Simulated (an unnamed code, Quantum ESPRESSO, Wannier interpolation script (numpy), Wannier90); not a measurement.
# MnAs: anomalous Hall and Nernst conductivities from Wannier functions, part 2 of 3

Aim: the intrinsic anomalous Hall and Nernst conductivities of MnAs, and how far they are converged.

Quantum ESPRESSO and Wannier90; PBE, plane waves, spinors with spin–orbit coupling; Wannier interpolation.

So far. Step 2 (Self-consistent run): The run ends ferromagnetic, in the typed pattern.

The database entry behind the starting cell differs from later determinations by our own check (0.1 to 0.3 % short, probably kX units), so it need not match the best structure at ambient conditions.

### 7. Check of the interpolation

Level of this step: PBE plane-wave DFT on spinors with spin-orbit coupling, PseudoDojo norm-conserving fully relativistic potentials; Wannier interpolation (Wannier90).

Before any sum the model is held against the path.

The input, w.win:

```
(the same file with)
geninterp = true
```

Started as:

```bash
$ OMP_NUM_THREADS=1 postw90.x w > geninterp.out
```

Log:

```text
[excerpt: banners, tables of k-points and intermediate centres left out]
                                    SYSTEM
                                    ------
                              Lattice Vectors (Ang)
                    a_1     3.710000   0.000000   0.000000
                    a_2    -1.855000   3.212954   0.000000
                    a_3     0.000000   0.000000   5.691000
                   Unit Cell Volume:      67.83706  (Ang^3)
                        Reciprocal-Space Vectors (Ang^-1)
                    b_1     1.693581   0.977789  -0.000000
                    b_2     0.000000   1.955579   0.000000
                    b_3     0.000000  -0.000000   1.104056
 *----------------------------------------------------------------------------*
 |   Site       Fractional Coordinate          Cartesian Coordinate (Ang)     |
 +----------------------------------------------------------------------------+
 | mn   1   0.00000   0.00000   0.00000   |    0.00000   0.00000   0.00000    |
 | mn   2   0.00000   0.00000   0.50000   |    0.00000   0.00000   2.84550    |
 | as   1   0.33333   0.66667   0.25000   |   -0.00000   2.14197   1.42275    |
 | as   2   0.66667   0.33333   0.75000   |    1.85500   1.07098   4.26825    |
 *----------------------------------------------------------------------------*
 *-------------------------------- POSTW90 -----------------------------------*
 |  Number of Wannier Functions               :                52             |
 |  Number of electrons per state             :                 1             |
 |  Scissor shift applied to conduction bands :             0.000             |
 |  Number of valence bands                   :       not defined             |
 |  Fermi energy (eV)                         :             0.000             |
[... cut ...]
 *----------------------------------------------------------------------------*
 *----------------------------------------------------------------------------*
 *------------------------Generic Band Interpolation--------------------------*
 |  Compute Properties at given k-points      :                 T             |
 |  Calculate band gradients                  :                 F             |
 |  Write data into a single file             :                 T             |
 *----------------------------------------------------------------------------*
 *---------------------------------- K-MESH ----------------------------------*
 +----------------------------------------------------------------------------+
 |                    Distance to Nearest-Neighbour Shells                    |
 |                    ------------------------------------                    |
 |          Shell             Distance (Ang^-1)          Multiplicity         |
 |          -----             -----------------          ------------         |
 +----------------------------------------------------------------------------+
 | The b-vectors are chosen automatically                                     |
 | The following shells are used:                       1,  2                 |
 +----------------------------------------------------------------------------+
 |                        Shell   # Nearest-Neighbours                        |
 |                        -----   --------------------                        |
 |                          1               2                                 |
 |                          2               6                                 |
 +----------------------------------------------------------------------------+
 | Completeness relation is fully satisfied [Eq. (B1), PRB 56, 12847 (1997)]  |
 +----------------------------------------------------------------------------+
 |                  b_k Vectors (Ang^-1) and Weights (Ang^2)                  |
 |                  ----------------------------------------                  |
 |            No.         b_k(x)      b_k(y)      b_k(z)        w_b           |
 |            ---        --------------------------------     --------        |
 +----------------------------------------------------------------------------+
 |                           b_k Directions (Ang^-1)                          |
 |                           -----------------------                          |
 |            No.           x           y           z                         |
 |            ---        --------------------------------                     |
 +----------------------------------------------------------------------------+
 Reading restart information from file w.chk :
 written on   at 23:26:01 ... done
 *---------------------------------------------------------------------------*
 |                      Generic Band Interpolation routines                  |
 *---------------------------------------------------------------------------*
 |                                All done.                                  |
 *---------------------------------------------------------------------------*
 *===========================================================================*
 *===========================================================================*
 All done: postw90 exiting
```

Wannier model against the run's bands. Electronic bands along the path, in eV, zero at the Fermi level; # counts the bands kept:

```tsv
point	#17	#18	#19	#20	#21	#22	#23	#24
Γ	-0.07	0.07	0.07	0.31	0.32	0.61	0.61	1.31
halfway	-1.45	-0.96	-0.83	-0.62	0.38	0.40	0.80	1.14
M	-2.10	-2.06	-1.79	-1.29	-0.72	0.73	0.80	0.86
halfway	-2.13	-1.81	-1.76	-0.32	-0.23	0.65	0.83	0.85
K	-2.21	-1.81	-0.63	-0.63	0.02	0.03	0.04	0.75
halfway	-1.80	-1.16	-0.87	-0.61	0.52	0.95	1.13	1.19
Γ	-0.07	0.07	0.07	0.31	0.32	0.61	0.61	1.31
halfway	-0.93	0.08	0.08	0.14	0.48	0.90	0.90	1.05
A	-1.14	-1.14	0.48	0.48	0.48	0.48	0.78	0.78
halfway	-0.93	-0.93	0.04	0.04	0.24	0.24	0.62	0.62
L	-2.08	-2.08	-0.04	-0.04	0.36	0.36	1.04	1.04
```

The same for DFT:

```tsv
point	#17	#18	#19	#20	#21	#22	#23	#24
Γ	-0.07	0.07	0.07	0.31	0.32	0.61	0.61	1.31
M	-2.10	-2.06	-1.79	-1.29	-0.72	0.73	0.80	0.86
K	-2.21	-1.81	-0.57	-0.57	0.03	0.14	0.14	0.76
Γ	-0.07	0.07	0.07	0.31	0.32	0.61	0.61	1.31
A	-1.14	-1.14	0.48	0.48	0.48	0.48	0.77	0.77
L	-2.08	-2.08	-0.03	-0.03	0.37	0.37	1.04	1.04
```

Read from the output:

| Item | Value |
| --- | --- |
| miss along the path near the Fermi energy, r.m.s. | 0.0151 eV |
| miss along the path near the Fermi energy, largest | 0.0953 eV |

### 8. Hall conductivity by postw90

postw90 sums the same curvature point by point at zero temperature, here on a coarse mesh as a check of size and sign.

The input, w.win:

```
(the same file with)
berry = true
berry_task = ahc
berry_kmesh = 16 16 12
berry_curv_adpt_kmesh = 3
berry_curv_adpt_kmesh_thresh = 50
fermi_energy_min = 12.5363
fermi_energy_max = 14.5363
fermi_energy_step = 0.1
```

Started as:

```bash
$ OMP_NUM_THREADS=1 mpirun -n 4 postw90.x w > ahc.out
```

Log:

```text
[excerpt: banners, tables of k-points and intermediate centres left out]
                                    SYSTEM
                                    ------
                              Lattice Vectors (Ang)
                    a_1     3.710000   0.000000   0.000000
                    a_2    -1.855000   3.212954   0.000000
                    a_3     0.000000   0.000000   5.691000
                   Unit Cell Volume:      67.83706  (Ang^3)
                        Reciprocal-Space Vectors (Ang^-1)
                    b_1     1.693581   0.977789  -0.000000
                    b_2     0.000000   1.955579   0.000000
                    b_3     0.000000  -0.000000   1.104056
 *----------------------------------------------------------------------------*
 |   Site       Fractional Coordinate          Cartesian Coordinate (Ang)     |
 +----------------------------------------------------------------------------+
 | mn   1   0.00000   0.00000   0.00000   |    0.00000   0.00000   0.00000    |
 | mn   2   0.00000   0.00000   0.50000   |    0.00000   0.00000   2.84550    |
 | as   1   0.33333   0.66667   0.25000   |   -0.00000   2.14197   1.42275    |
 | as   2   0.66667   0.33333   0.75000   |    1.85500   1.07098   4.26825    |
 *----------------------------------------------------------------------------*
 *-------------------------------- POSTW90 -----------------------------------*
 |  Number of Wannier Functions               :                52             |
 |  Number of electrons per state             :                 1             |
 |  Scissor shift applied to conduction bands :             0.000             |
 |  Number of valence bands                   :       not defined             |
 |  Fermi energy     :      21 steps from   12.536 to   14.536 eV             |
[... cut ...]
 ==========  -186.3512     7.8192    -0.0000
 Fermi energy (ev):   13.5363
  Points triggering refinement:   30( 0.98%)
 AHC (S/cm)       x          y          z
 ==========  -164.7452    -5.1568     2.2335
 Fermi energy (ev):   13.6363
  Points triggering refinement:   29( 0.94%)
 AHC (S/cm)       x          y          z
 ==========  -218.2694    20.2429     0.0000
 Fermi energy (ev):   13.7363
  Points triggering refinement:   47( 1.53%)
 AHC (S/cm)       x          y          z
 ==========  -212.5789     6.9503     0.1191
 Fermi energy (ev):   13.8363
  Points triggering refinement:   13( 0.42%)
 AHC (S/cm)       x          y          z
 ==========  -188.8429    11.8992     0.0000
 Fermi energy (ev):   13.9363
  Points triggering refinement:   30( 0.98%)
 AHC (S/cm)       x          y          z
 ==========   -46.3393   -23.4474    -0.0000
 Fermi energy (ev):   14.0363
  Points triggering refinement:   24( 0.78%)
 AHC (S/cm)       x          y          z
 ==========   -43.5211    13.4302    -0.0000
 Fermi energy (ev):   14.1363
  Points triggering refinement:   62( 2.02%)
 AHC (S/cm)       x          y          z
 ==========  -311.9022   -41.3792     0.0000
 Fermi energy (ev):   14.2363
  Points triggering refinement:   40( 1.30%)
 AHC (S/cm)       x          y          z
 ==========    89.8614    11.6456    -0.0000
 Fermi energy (ev):   14.3363
  Points triggering refinement:   34( 1.11%)
 AHC (S/cm)       x          y          z
 ==========  -426.4997   -23.5399     0.0000
 Fermi energy (ev):   14.4363
  Points triggering refinement:  158( 5.14%)
 AHC (S/cm)       x          y          z
 ========== -1020.8562   -22.2547    -0.0000
 Fermi energy (ev):   14.5363
  Points triggering refinement:  112( 3.65%)
 AHC (S/cm)       x          y          z
 ==========  -463.0801   -31.5252    -1.3903
 *===========================================================================*
 *===========================================================================*
 All done: postw90 exiting
```

T = 0 K, mesh [16, 16, 12]. The anomalous Hall conductivity by shift of the Fermi energy, zero at the Fermi energy typed for the model:

```tsv
shift of the Fermi energy (eV)	yz (S/cm)	zx (S/cm)
-1.000	45.2	-8.7
-0.900	-15.3	-1.2
-0.800	-55	-4.4
-0.700	-142	77.2
-0.600	-113	5.5
-0.500	-103	-0.1
-0.400	-107	-0.6
-0.300	-132	-2.6
-0.200	-105	0.5
-0.100	-186	7.8
0.000	-165	-5.2
0.100	-218	20.2
0.200	-213	7
0.300	-189	11.9
0.400	-46.3	-23.4
0.500	-43.5	13.4
0.600	-312	-41.4
0.700	89.9	11.6
0.800	-426	-23.5
0.900	-1021	-22.3
1.000	-463	-31.5
```

The scan is centred on the Fermi energy typed for the model. At zero temperature and on this coarse mesh it is a rough check: at zero shift it gives (-165, -5, 2) S/cm, and the dense sum at 300 K, made further on, gives (-105, 0, 0) at a Fermi energy moved by -19 meV.

(Part 2 of 3 ends here.)

[Logs and program files are shortened in this print: banners, set-up blocks, solver, clock and traceback lines can be left out without a mark of their own.]

[Logs are printed without paths, hosts, clocks, repeated set-up lines and the standing remarks that a program may print on its own settings, such as how far it seeks lower states.]

[Hosts, paths, dates, database ids (printed as entryN), source tags and the programs' standing remarks are cut or masked in the printed files.]

[Where a cell is said to come from a database of computed structures, the database is the Materials Project.]

[Lattice constants of own cells that a recipe calls measured were typed without a cited source.]

[This study's Quantum ESPRESSO runs used version 7.5.]
